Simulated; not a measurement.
Records of electronic-structure calculations.

## Cs3Bi2Br9 (P-3m1): from the cell to its phonons

Symmetry: P-3m1, No. 164, trigonal system. The conventional cell has a = 7.912 Å, b = 7.912 Å, c = 9.810 Å, α = 90.00°, β = 90.00°, γ = 120.00°. Nearest to Cs lie 12 Br at 3.90 to 4.04 Å. Nearest to Cs lie 12 Br at 3.96 to 4.03 Å. Nearest to Bi lie 6 Br at 2.73 to 2.95 Å. Nearest to Br lie 2 Bi at 2.95 Å and 4 Cs at 3.96 to 4.04 Å. Nearest to Br lie 1 Bi at 2.73 Å and 4 Cs at 3.90 to 4.03 Å. Farther neighbours and most contacts between anions are not listed.

| Property | Result |
| --- | --- |
| method | DFT PBEsol, scalar-relativistic, plane waves, PAW; PAW set soft_1 |
| program | unnamed code |
| settings of one run | cutoff 420 eV, 6×6×4 k-mesh, 2×2×1 q-mesh, fixed occupations, PAW set soft 1 |
| cost | 2 runs, 83 s in all on 1 × NVIDIA GB200 with 16 threads of Arm Neoverse V2, shared host (the runs of this entry) |
| notes | The program’s warnings: phonon interpolation lacks quadrupole term and vibrations at or below zero. The q mesh is too sparse to interpolate, so only the solved wavevectors are given. The program warns that the interpolation holds no quadrupole term, so branches close to Γ can be off in this crystal. Spin-orbit coupling is left out, which can matter for the heavy elements here. The PAW files were made for PBE and serve the other functionals too. These are harmonic frequencies at zero temperature: anharmonic shifts, linewidths and thermal expansion are left out. |
| space group (within 0.01 Å) | P-3m1 |
| volume per atom | 38.0 Å³ |
| gap on the k-mesh | 2.39 eV |
| highest optical mode at the zone centre (no LO-TO term) | 188 cm⁻¹ |
| top of the zone-centre spectrum with the field | 188 cm⁻¹ |
| lowest optical zone-centre mode | -11.2 cm⁻¹ |
| mean high-frequency dielectric constant | 4.20 |
| largest Born charge (third of the trace) | 4.27 e |
| lowest mode on the q mesh (acoustic modes at Γ apart) | -16.3 cm⁻¹ |
| imaginary modes on the 2×2×1 q mesh | yes |

Modes are clearly imaginary (beyond 10i cm⁻¹) at 2 of the 2 irreducible wavevectors, most at q = (0, -0.5, 0) (16.3i cm⁻¹), so this structure is not a minimum of the energy. Without the field, the optical modes at Γ span -11 to 188 cm⁻¹ (negative means imaginary).

[Hosts, paths, dates, database ids (printed as entryN), source tags and the programs' standing remarks are cut or masked in the printed files.]
